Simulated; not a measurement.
## Angle-resolved view of bilayer T-PtS2

Wanted: the bands by layer, the work function or ionisation potential, and valence spectra of bilayer T-PtS2. Spin–orbit coupling is left out of the bands unless a step names it.

Method: DFT, PBEsol, plane-wave PAW, default files, scalar-relativistic.

### Step 1. Set-up

The cell holds 6 atoms: 4 S and 2 Pt. Cell: a = 3.543 Å, b = 3.543 Å, c = 22.326 Å, α = 90.0°, β = 90.0°, γ = 120.0°. It derives from PtS2. How the cell was made: sheets cut from a layered crystal; 2 sheets; fields of 0 to 0.4 V/Å follow. Regions: L1, 1 atom (1 S); L2, 1 atom (1 Pt); L3, 1 atom (1 S); mid, 1 atom (1 S); rest, 2 atoms (1 Pt and 1 S). Vacuum lies along c.

### Step 2. Relaxing the atoms

Levels and vacuum steps follow bond lengths, so the atoms are relaxed first. A dispersion term is on, which sets the spacing of the sheets.

input.yaml

```yaml
crystal:
  lattice:
    - [3.5432, 0.0, 0.0]
    - [-1.7716, 3.068501211, 0.0]
    - [0.0, 0.0, 22.3264152]
  atoms:
    - { symbol: S, position: [0.333333333, 0.666666667, 0.664075046] }
    - { symbol: Pt, position: [0.0, 0.0, 0.612843911] }
    - { symbol: S, position: [0.666666667, 0.333333333, 0.561612775] }
    - { symbol: S, position: [0.333333333, 0.666666667, 0.438387225] }
    - { symbol: Pt, position: [0.0, 0.0, 0.387156089] }
    - { symbol: S, position: [0.666666667, 0.333333333, 0.335924954] }
kpoints:
  mp_grid: { grid: [6, 6, 1] }
scf:
  occupations: { method: fermi_dirac, width: 0.02 }
  n_extra_bands: 8
hamiltonian:
  xc: pbesol
  pseudopotentials: { kind: paw }
  dispersion: d3bj
output:
  forces: true
  write_potential: true
  volumetric_format: []
relax:
  f_tol: 0.03
  max_steps: 45
```

Started as:

```
dft run input.yaml --threads 4 --pin off --max-ram 11264MiB --backend cpu --events-out ev --progress --plain --runs-dir out
```

Numbers of over 12 decimals in the logs are rounded to 6 here.

The program printed:

```text
scf.n_extra_bands = 8 over 30 filled bands (N_el = 60.0): the run solves 38 bands
Engine: dft, aarch64-unknown-linux-gnu
Pseudopotentials: kind: paw
Pseudopotential: S, paw, valence charge 6, recommended cutoff 420 eV (normal), S.paw
Pseudopotential: Pt, paw, valence charge 18, recommended cutoff 420 eV (normal), Pt.paw
Functional definition: PBEsol
  exchange = pbesol_x
  correlation = pbesol_c
Crystal: 6 atoms, lattice volume = 242.740 Å³
Basis set: ecut = 420 eV, 4689 PW (Γ), exchange–correlation on 48×48×300 points (8 copies of the dense FFT grid, shifted against one another)
Bands: 38, of which v1, the nominal top of the filled ones, is band 30 counted from 1 (29 counted from 0)
Symmetry: 12 space group operations
Space group: P-3m1 (ITA 164), of the structure as read, at distance tolerance 6.2e-5 Å
k-points: 7 of 36
Non-local potential: S, projectors of the file, l = 0: 2, l = 1: 2, l = 2: 2
Non-local potential: Pt, projectors of the file, l = 0: 3, l = 1: 2, l = 2: 2, l = 3: 1
PAW form: soft (Blöchl's): semilocal exchange-correlation on the pseudo side does not see the compensation charge
PAW frozen core: S, regenerated for the run's functional, and the local potential with it (the file was generated under x = pbe(κ = 0.804, μ = 0.219515), c = pbe(β = 0.066725))
PAW frozen core: Pt, regenerated for the run's functional, and the local potential with it (the file was generated under x = pbe(κ = 0.804, μ = 0.219515), c = pbe(β = 0.066725))
PAW one-centre angular grid: S, 110 points (default); XC on 64 Gauss nodes
PAW one-centre angular grid: Pt, 590 points (default); XC on 64 Gauss nodes
Initial density: superposition of atomic densities (neutral atoms: chi_scale 0, normalization atom), corrected by the library's trained network
Initial wavefunctions: pseudopotential atomic-orbital guess
Functional: x = pbesol(κ = 0.804, μ = 0.123457), c = pbesol(β = 0.046)
SCF iter   1: F=—  HF=-28311.244638 eV  |F-HF|=—  |Δ(HF+E_count)|=         —  Δρ=3.31e-3  dr2=4.25e-2  ethr=1.77e-3  ⟨swp⟩=10.3  Hψ=1422  notcnv=0
preconditioner: auto → Resta (q_TF=auto, 2.161 Å⁻¹)  ε∞=3.6  [insulator: Δε(μ)=1.309 eV  Ē_g=9.797 eV  σ=0.020 eV  W_gap=1.00  n_scr=44 (ndim 8)  ℏωp=15.8 eV  f_vac=0.535  D(μ)=0.00/eV (n_scr^D=0)  ε∞_Penn≈3.6  vacuum switching on, ρ_ref=7.0e-3 e/Å³]
SCF iter   2: F=—  HF=-28311.235706 eV  |F-HF|=—  |Δ(HF+E_count)|=   8.93e-3  Δρ=1.66e-3  dr2=6.87e-3  ethr=7.09e-5  ⟨swp⟩=3.0  Hψ=509  notcnv=0  defer=28
SCF iter   3: F=—  HF=-28311.235127 eV  |F-HF|=—  |Δ(HF+E_count)|=   5.80e-4  Δρ=7.58e-4  dr2=2.93e-3  ethr=1.15e-5  ⟨swp⟩=2.1  Hψ=403  notcnv=0  defer=28
SCF iter   4: F=—  HF=-28311.234906 eV  |F-HF|=—  |Δ(HF+E_count)|=   2.20e-4  Δρ=2.58e-4  dr2=4.37e-4  ethr=4.89e-6  ⟨swp⟩=2.1  Hψ=350  notcnv=0  defer=28
SCF iter   5: F=—  HF=-28311.234903 eV  |F-HF|=—  |Δ(HF+E_count)|=   3.71e-6  Δρ=1.34e-4  dr2=8.06e-5  ethr=7.29e-7  ⟨swp⟩=2.3  Hψ=356  notcnv=0  defer=28
SCF iter   6: F=-28311.234915 eV  HF=-28311.234913 eV  |F-HF|=2.32e-6  |Δ(HF+E_count)|=   1.02e-5  Δρ=3.70e-5  dr2=6.99e-6  ethr=3.75e-8  ⟨swp⟩=12.0  Hψ=2297  notcnv=0
SCF 1 converged in 6 iterations: F = -28311.234915 eV  dr2 = 6.99e-6
  Residual-converged pass: ⟨swp⟩=1.0  Hψ=294  notcnv=0  max |occ|·‖R‖ = 7.0e-9 eV (tolerance 1.0e-8 eV)  dr2=6.99e-6  dr2_onsite=2.30e-8  max |Δocc| = 2.9e-24
  greatest PAW one-centre occupation: 1.000 electrons in one spin orbital (limit 2), on the Pt atom at site 4 (counted from 0), in its partial waves of l = 0
relax step   1: F+E_penalty+E_count = -28311.23491515 eV  Δ(F+E_penalty+E_count) = +0.000e0 eV  max|allowed force component| = 9.392e-1 eV/Å  Δτ_max = 0.0000 Å  (6 SCF iters, dr2 threshold 2.25e-5 eV, accepted)
Initial density: handed on by an earlier stage of this run
Initial wavefunctions: those handed on with the density
iter 1 solved again at ethr=4.07e-4 eV; its pass at ethr=3.10e-3 eV (dr2=2.44e-1 eV) is discarded
SCF iter   1: F=—  HF=-28311.465606 eV  |F-HF|=—  |Δ(HF+E_count)|=         —  Δρ=1.88e-2  dr2=2.41e-1  ethr=4.07e-4  ⟨swp⟩=2.0  Hψ=1183  notcnv=0  defer=21
preconditioner: auto → Resta (q_TF=auto, 2.161 Å⁻¹)  ε∞=3.8  [insulator: Δε(μ)=1.108 eV  Ē_g=9.521 eV  σ=0.020 eV  W_gap=1.00  n_scr=44 (ndim 8)  ℏωp=15.8 eV  f_vac=0.540  D(μ)=0.00/eV (n_scr^D=0)  ε∞_Penn≈3.8  vacuum switching on, ρ_ref=6.6e-3 e/Å³]
SCF iter   2: F=—  HF=-28311.429560 eV  |F-HF|=—  |Δ(HF+E_count)|=   3.60e-2  Δρ=1.01e-2  dr2=8.87e-2  ethr=4.02e-4  ⟨swp⟩=2.1  Hψ=355  notcnv=0  defer=21
SCF iter   3: F=—  HF=-28311.425512 eV  |F-HF|=—  |Δ(HF+E_count)|=   4.05e-3  Δρ=3.98e-3  dr2=6.81e-2  ethr=1.48e-4  ⟨swp⟩=3.3  Hψ=393  notcnv=0  defer=25
SCF iter   4: F=—  HF=-28311.419277 eV  |F-HF|=—  |Δ(HF+E_count)|=   6.24e-3  Δρ=6.28e-4  dr2=1.49e-3  ethr=1.14e-4  ⟨swp⟩=2.6  Hψ=338  notcnv=0  defer=26
SCF iter   5: F=—  HF=-28311.419155 eV  |F-HF|=—  |Δ(HF+E_count)|=   1.21e-4  Δρ=3.11e-4  dr2=3.26e-4  ethr=2.48e-6  ⟨swp⟩=2.1  Hψ=414  notcnv=0  defer=26
SCF iter   6: F=-28311.419107 eV  HF=-28311.419105 eV  |F-HF|=1.47e-6  |Δ(HF+E_count)|=   5.00e-5  Δρ=6.74e-5  dr2=9.38e-6  ethr=9.19e-8  ⟨swp⟩=11.1  Hψ=2503  notcnv=0
SCF 2 converged in 6 iterations: F = -28311.419107 eV  dr2 = 9.38e-6
relax step   2: F+E_penalty+E_count = -28311.41910668 eV  Δ(F+E_penalty+E_count) = -1.842e-1 eV  max|allowed force component| = 1.965e-1 eV/Å  Δτ_max = 0.1938 Å  (6 SCF iters, dr2 threshold 5.51e-5 eV, accepted)
iter 1 solved again at ethr=7.91e-4 eV; its pass at ethr=3.10e-3 eV (dr2=4.75e-1 eV) is discarded
SCF iter   1: F=—  HF=-28311.540101 eV  |F-HF|=—  |Δ(HF+E_count)|=         —  Δρ=2.78e-2  dr2=4.71e-1  ethr=7.91e-4  ⟨swp⟩=1.3  Hψ=1340  notcnv=0  defer=14
preconditioner: auto → Resta (q_TF=auto, 2.161 Å⁻¹)  ε∞=3.7  [insulator: Δε(μ)=0.925 eV  Ē_g=9.631 eV  σ=0.020 eV  W_gap=1.00  n_scr=44 (ndim 8)  ℏωp=15.8 eV  f_vac=0.558  D(μ)=0.00/eV (n_scr^D=0)  ε∞_Penn≈3.7  vacuum switching on, ρ_ref=6.7e-3 e/Å³]
SCF iter   2: F=—  HF=-28311.486464 eV  |F-HF|=—  |Δ(HF+E_count)|=   5.36e-2  Δρ=1.46e-2  dr2=1.55e-1  ethr=7.85e-4  ⟨swp⟩=2.4  Hψ=357  notcnv=0  defer=14
SCF iter   3: F=—  HF=-28311.483538 eV  |F-HF|=—  |Δ(HF+E_count)|=   2.93e-3  Δρ=5.32e-3  dr2=1.11e-1  ethr=2.59e-4  ⟨swp⟩=3.0  Hψ=362  notcnv=0  defer=23
SCF iter   4: F=—  HF=-28311.474465 eV  |F-HF|=—  |Δ(HF+E_count)|=   9.07e-3  Δρ=9.24e-4  dr2=3.72e-3  ethr=1.84e-4  ⟨swp⟩=2.7  Hψ=352  notcnv=0  defer=23
SCF iter   5: F=—  HF=-28311.474185 eV  |F-HF|=—  |Δ(HF+E_count)|=   2.81e-4  Δρ=4.49e-4  dr2=6.84e-4  ethr=6.20e-6  ⟨swp⟩=2.0  Hψ=440  notcnv=0  defer=23
SCF iter   6: F=—  HF=-28311.474168 eV  |F-HF|=—  |Δ(HF+E_count)|=   1.71e-5  Δρ=9.72e-5  dr2=2.18e-5  ethr=1.14e-6  ⟨swp⟩=2.1  Hψ=349  notcnv=0  defer=23
SCF iter   7: F=-28311.474175 eV  HF=-28311.474175 eV  |F-HF|=5.53e-7  |Δ(HF+E_count)|=   7.20e-6  Δρ=1.53e-5  dr2=6.89e-7  ethr=4.02e-9  ⟨swp⟩=10.6  Hψ=2436  notcnv=0
SCF 3 converged in 7 iterations: F = -28311.474175 eV  dr2 = 6.89e-7
relax step   3: F+E_penalty+E_count = -28311.47417529 eV  Δ(F+E_penalty+E_count) = -5.507e-2 eV  max|allowed force component| = 1.804e-1 eV/Å  Δτ_max = 0.1926 Å  (7 SCF iters, dr2 threshold 2.41e-6 eV, accepted)
[...]
relax step   4: F+E_penalty+E_count = -28311.47639971 eV  Δ(F+E_penalty+E_count) = -2.224e-3 eV  max|allowed force component| = 5.723e-2 eV/Å  Δτ_max = 0.0293 Å  (7 SCF iters, dr2 threshold 2.03e-6 eV, accepted)
SCF iter   1: F=—  HF=-28311.477214 eV  |F-HF|=—  |Δ(HF+E_count)|=         —  Δρ=1.85e-3  dr2=2.19e-3  ethr=3.60e-5  ⟨swp⟩=3.3  Hψ=601  notcnv=0  defer=25
preconditioner: auto → Resta (q_TF=auto, 2.161 Å⁻¹)  ε∞=3.7  [insulator: Δε(μ)=0.951 eV  Ē_g=9.651 eV  σ=0.020 eV  W_gap=1.00  n_scr=44 (ndim 8)  ℏωp=15.8 eV  f_vac=0.556  D(μ)=0.00/eV (n_scr^D=0)  ε∞_Penn≈3.7  vacuum switching on, ρ_ref=6.8e-3 e/Å³]
SCF iter   2: F=—  HF=-28311.476821 eV  |F-HF|=—  |Δ(HF+E_count)|=   3.93e-4  Δρ=9.90e-4  dr2=7.68e-4  ethr=3.65e-6  ⟨swp⟩=2.3  Hψ=444  notcnv=0  defer=23
SCF iter   3: F=—  HF=-28311.476789 eV  |F-HF|=—  |Δ(HF+E_count)|=   3.17e-5  Δρ=3.74e-4  dr2=5.26e-4  ethr=1.28e-6  ⟨swp⟩=2.0  Hψ=320  notcnv=0  defer=23
SCF iter   4: F=—  HF=-28311.476740 eV  |F-HF|=—  |Δ(HF+E_count)|=   4.94e-5  Δρ=6.29e-5  dr2=1.28e-5  ethr=8.76e-7  ⟨swp⟩=2.0  Hψ=288  notcnv=0  defer=23
SCF iter   5: F=—  HF=-28311.476875 eV  |F-HF|=—  |Δ(HF+E_count)|=   1.35e-4  Δρ=2.96e-5  dr2=2.49e-6  ethr=2.13e-8  ⟨swp⟩=2.3  Hψ=459  notcnv=0  defer=23
SCF iter   6: F=-28311.476874 eV  HF=-28311.476874 eV  |F-HF|=1.21e-8  |Δ(HF+E_count)|=   5.21e-7  Δρ=5.71e-6  dr2=7.29e-8  ethr=1.67e-10  ⟨swp⟩=9.6  Hψ=2175  notcnv=0
SCF 5 converged in 6 iterations: F = -28311.476874 eV  dr2 = 7.29e-8
relax step   5: F+E_penalty+E_count = -28311.47687420 eV  Δ(F+E_penalty+E_count) = -4.745e-4 eV  max|allowed force component| = 4.350e-3 eV/Å  Δτ_max = 0.0144 Å  (6 SCF iters, accepted)
NSCF: frozen V_eff on 7 k-points
the band table was solved once a step of the walk had ended and its energy, with any forces and stress, was formed, with the checks that follow a solve (1513 applications of the Hamiltonian). They found nothing against the state; the energy, forces and stress were not computed again (output.eigenvalues in the input reference)
SCF converged after 6 iterations
Free energy (F): -28311.476874 eV
Harris-Foulkes:  -28311.476874 eV  (|F-HF|=1.21e-8)
Internal energy: -28311.476874 eV  (E = F + TS)
E sigma→0 (E₀):  -28311.476874 eV
Fermi energy:    2.331993 eV
--- Per-component energies (eV) ---
  E_band       = -1182.800797
  E_kinetic    = 1703.634230
  E_local      = -49421.462311  (includes V_loc(G=0)·N_el)
  E_nonlocal   = 517.655895
  E_hartree    = 23787.213655
  E_xc         = -906.368351
  E_vxc        = -955.946390  (∫ρ·V_xc dr)
  E_paw        = -20968.266253  (= ΣΔE_a)
  E_vpaw       = -601.153493  (= ΣTr[D̂ρ^β])
  E_aug_tail   = 0.000359  (compensation charges beyond the density's cutoff)
  E_ewald      = 16977.092864
  E_disp       = -1.798721  (pairwise vdW)
  E_core_change = 0.821760  (= ΣΔE_core)
  E_smearing   = -0.000000  (= −TS)
  E_closure    = -0.000000  (closes the sum)
  Σ components = -28311.476874   (vs F -28311.476874, Δ=0.00e0)
--- Forces (eV/Å), atoms counted from 1 ---
  atom   1  S     -0.00000000    -0.00000000     0.00166921
  atom   2  Pt     0.00000000     0.00000000     0.00434975
  atom   3  S      0.00000000     0.00000000    -0.00081125
  atom   4  S     -0.00000000    -0.00000000     0.00081125
  atom   5  Pt     0.00000000    -0.00000000    -0.00434975
  atom   6  S     -0.00000000     0.00000000    -0.00166921
  max |Σ_I F_I| component: 2.17e-19 eV/Å
--- Band table (eV; the first three rows and the last of 7) ---
  k-point 0: bands = [... 26 lower, 0.3506, 0.7794, 0.7794, 1.8744, 3.8401, 3.8401, 4.6243, 4.6243, ... 4 higher]
  k-point 1: bands = [... 26 lower, 0.6453, 0.8614, 0.9478, 1.7345, 3.3022, 3.4379, 3.5105, 4.3587, ... 4 higher]
  k-point 2: bands = [... 26 lower, 0.0610, 0.2039, 0.2446, 1.1369, 2.8961, 3.3794, 3.8489, 4.3627, ... 4 higher]
  k-point 6: bands = [... 26 lower, -0.0433, -0.0433, 0.4226, 0.4226, 2.8437, 2.8437, 4.0732, 4.0732, ... 4 higher]
--- Relaxed structure (5 steps of the walk, 5 accepted, 0 SCFs on fresh bases) ---
  F+E_penalty+E_count = -28311.47687420 eV   max|allowed force component| = 4.350e-3 eV/Å
  atoms:
    - { symbol: S, position: [0.333333, 0.666667, 0.653618] }
    - { symbol: Pt, position: [0, 0, 0.598827] }
    - { symbol: S, position: [0.666667, 0.333333, 0.545645] }
    - { symbol: S, position: [0.333333, 0.666667, 0.454355] }
    - { symbol: Pt, position: [0, 0, 0.401173] }
    - { symbol: S, position: [0.666667, 0.333333, 0.346382] }
```

The job ended after 6 s (4 threads of Arm Neoverse V1, shared host; peak memory 0.59 GiB).

Relaxation path:

```
step  energy less that of the first step (eV)  largest force component (eV/Å)
   1                                   0.0000                          0.9392
   2                                  -0.1842                          0.1965
   3                                  -0.2393                          0.1804
   4                                  -0.2415                          0.0572
   5                                  -0.2420                          0.0043
```

Forces are held to the 12 operations that the run works with; a distortion that breaks them can't arise in this run.

The atoms that moved most (Å):

```csv
atom,dx,dy,dz,length
S4,0.000,0.000,0.357,0.357
S3,0.000,0.000,-0.357,0.357
Pt2,0.000,0.000,-0.313,0.313
Pt5,0.000,0.000,0.313,0.313
S1,0.000,0.000,-0.233,0.233
S6,0.000,0.000,0.233,0.233
```

Final coordinates:

```xyz
6
Lattice="3.5432 0.0000 0.0000 -1.7716 3.0685 0.0000 0.0000 0.0000 22.3264" Properties=species:S:1:pos:R:3
S     0.0000    2.0457   14.5930
Pt    0.0000    0.0000   13.3697
S     1.7716    1.0228   12.1823
S     0.0000    2.0457   10.1441
Pt    0.0000    0.0000    8.9568
S     1.7716    1.0228    7.7335
```

A gap read on the k-mesh alone can miss the band edges.

Numbers from this step:

* free energy: -28311.4769 eV
* Fermi energy: 2.332 eV
* symmetry operations: 12
* gap on the k-mesh: 0.9579 eV
* ionisation potential, upper face: 5.562 eV
* upper vacuum level less the lowest empty level (Kohn–Sham affinity): 4.604 eV
* ionisation potential, lower face: 5.562 eV

The relaxation ends 40 meV an atom lower, with a largest force component of 0.0043 eV/Å.

### Step 3. Bands by layer

This is the main run. States are solved along the surface zone's path and weighed by where they lie along the normal, since photoemission sees the top layers.

input.yaml

```yaml
crystal:
  lattice:
    - [3.5432000002, 0.0, 0.0]
    - [-1.7716000001, 3.0685012108, 0.0]
    - [0.0, 0.0, 22.3264152]
  atoms:
    - { symbol: S, position: [0.3333333333, 0.6666666667, 0.6536181577] }
    - { symbol: Pt, position: [0.0, 0.0, 0.5988267342] }
    - { symbol: S, position: [0.6666666667, 0.3333333333, 0.5456447219] }
    - { symbol: S, position: [0.3333333333, 0.6666666667, 0.4543552781] }
    - { symbol: Pt, position: [0.0, 0.0, 0.4011732658] }
    - { symbol: S, position: [0.6666666667, 0.3333333333, 0.3463818423] }
kpoints:
  mp_grid: { grid: [12, 12, 1] }
scf:
  occupations: { method: fermi_dirac, width: 0.02 }
  n_extra_bands: 8
hamiltonian:
  xc: pbesol
  pseudopotentials: { kind: paw }
output:
  forces: true
  write_potential: true
  volumetric_format: []
  dos:
    projected: true
    de: 0.05
    e_range: [-30, 12]
    method: { smearing: { sigma: 0.12, scheme: gaussian } }
  eigenstates:
    kpoints:
      - [0.33333333, 0.33333333, 0.0]
      - [0.31666667, 0.31666667, 0.0]
      - [0.3, 0.3, 0.0]
      - [0.28333333, 0.28333333, 0.0]
      - [0.26666667, 0.26666667, 0.0]
      - [0.25, 0.25, 0.0]
      # [... 40 more points ...]
      - [0.36666667, 0.26666667, 0.0]
      - [0.35, 0.3, 0.0]
    e_range: [-8.0, 6.0]
    unfold:
      supercell_matrix: [[1, 0, 0], [0, 1, 0], [0, 0, 1]]
      layers:
        axis: 3
        edges: [0.167222, 0.413693, 0.567211, 0.567311, 0.832778]
```

The program printed:

```text
[...]
Crystal: 6 atoms, lattice volume = 242.740 Å³
Basis set: ecut = 420 eV, 4689 PW (Γ), exchange–correlation on 48×48×300 points (8 copies of the dense FFT grid, shifted against one another)
Bands: 38, of which v1, the nominal top of the filled ones, is band 30 counted from 1 (29 counted from 0)
Symmetry: 12 space group operations
[...]
k-points: 19 of 144
[...]
SCF iter   1: F=—  HF=-28309.668547 eV  |F-HF|=—  |Δ(HF+E_count)|=         —  Δρ=3.32e-3  dr2=8.66e-2  ethr=1.77e-3  ⟨swp⟩=10.9  Hψ=4024  notcnv=0  defer=2
[...]
SCF iter   8: F=-28309.658157 eV  HF=-28309.658157 eV  |F-HF|=2.73e-9  |Δ(HF+E_count)|=   7.44e-7  Δρ=3.58e-6  dr2=6.95e-8  ethr=1.67e-10  ⟨swp⟩=18.4  Hψ=6841  notcnv=0
SCF 1 converged in 8 iterations: F = -28309.658157 eV  dr2 = 6.95e-8
[...]
NSCF: frozen V_eff on 48 k-points
SCF converged after 8 iterations
Free energy (F): -28309.658157 eV
[...]
Internal energy: -28309.658157 eV  (E = F + TS)
E sigma→0 (E₀):  -28309.658157 eV
Fermi energy:    2.396523 eV
[...]
--- Forces (eV/Å), atoms counted from 1 ---
  atom   1  S      0.00000000    -0.00000000     0.06576945
  atom   2  Pt     0.00000000     0.00000000     0.13819660
  atom   3  S      0.00000000     0.00000000     0.07037090
  atom   4  S     -0.00000000    -0.00000000    -0.07037090
  atom   5  Pt    -0.00000000    -0.00000000    -0.13819660
  atom   6  S      0.00000000     0.00000000    -0.06576945
  max |Σ_I F_I| component: 2.78e-17 eV/Å
--- Band table (eV; the first three rows and the last of 19) ---
  k-point 0: bands = [... 26 lower, 0.3555, 0.7828, 0.7828, 1.8855, 3.8403, 3.8403, 4.6250, 4.6250, ... 4 higher]
  k-point 1: bands = [... 26 lower, 0.5903, 0.8251, 0.8896, 2.0779, 3.5024, 3.6931, 4.1831, 4.5412, ... 4 higher]
  k-point 2: bands = [... 26 lower, 0.6477, 0.8636, 0.9495, 1.7379, 3.3031, 3.4379, 3.5148, 4.3597, ... 4 higher]
  k-point 18: bands = [... 26 lower, -0.0442, -0.0442, 0.4229, 0.4229, 2.8431, 2.8431, 4.0770, 4.0770, ... 4 higher]
```

It took 9.4 s on 4 threads; peak memory 0.66 GiB.

The column dr2 measures how far the density is from self-consistency, as an energy; F and HF (Harris–Foulkes) agree once it is small.

This step gave:

- free energy: -28309.6582 eV
- Fermi energy: 2.397 eV
- gap on the k-mesh: 0.6525 eV
- zero of energy: valence-band maximum
- share of occupied states in no projected shell: 0.0112 of the occupied states in the window
- ionisation potential, upper face: 5.352 eV
- upper vacuum level less the lowest empty level (Kohn–Sham affinity): 4.814 eV
- ionisation potential, lower face: 5.352 eV
- gap on the path: 0.538 eV

A(k,E), total over k along the path and E. Zero: valence-band maximum.

Ten even steps from '0' (0.10 eV⁻¹) to '9' (6.22 eV⁻¹), each cell a mean:
```
100000001333333432233333321001
000000000012222000000111000000
000000000001110000000000000000
000000000000000000000000000000
000000000013332100001112111000
332222222332333222222222321223
112333333333233443323333344211
332223321210000122222100112333
111000111110001001100000000001
000000012211211211000000000000
000122233221112233221000000000
222223566666666666531211112222
543235433345664334565211233445
333443211343234311135654433333
235654333210101233334689865422
554211111112321111223567765555
532222223666666643344433344345
566554555311011244332222234555
112445442211111223333333334311
234444432111211123543334333332
643344556654445566554433233346
554443323456665433233200011345
```
Columns: k along the path (Å⁻¹) from 0 to 2.80; rows upwards: E (eV) from -7.38 to 5.16.

[end of part 1 of 4]

[Logs are printed without paths, hosts, clocks, repeated set-up lines and the standing remarks that a program may print on its own settings, such as how far it seeks lower states.]

[Hosts, paths, dates, database ids (printed as entryN), source tags and the programs' standing remarks are cut or masked in the printed files.]

[Maps of the electrostatic potential energy from the program leave out the sawtooth potential of an applied field or a dipole correction, so their vacuum need not be flat; work functions include it.]
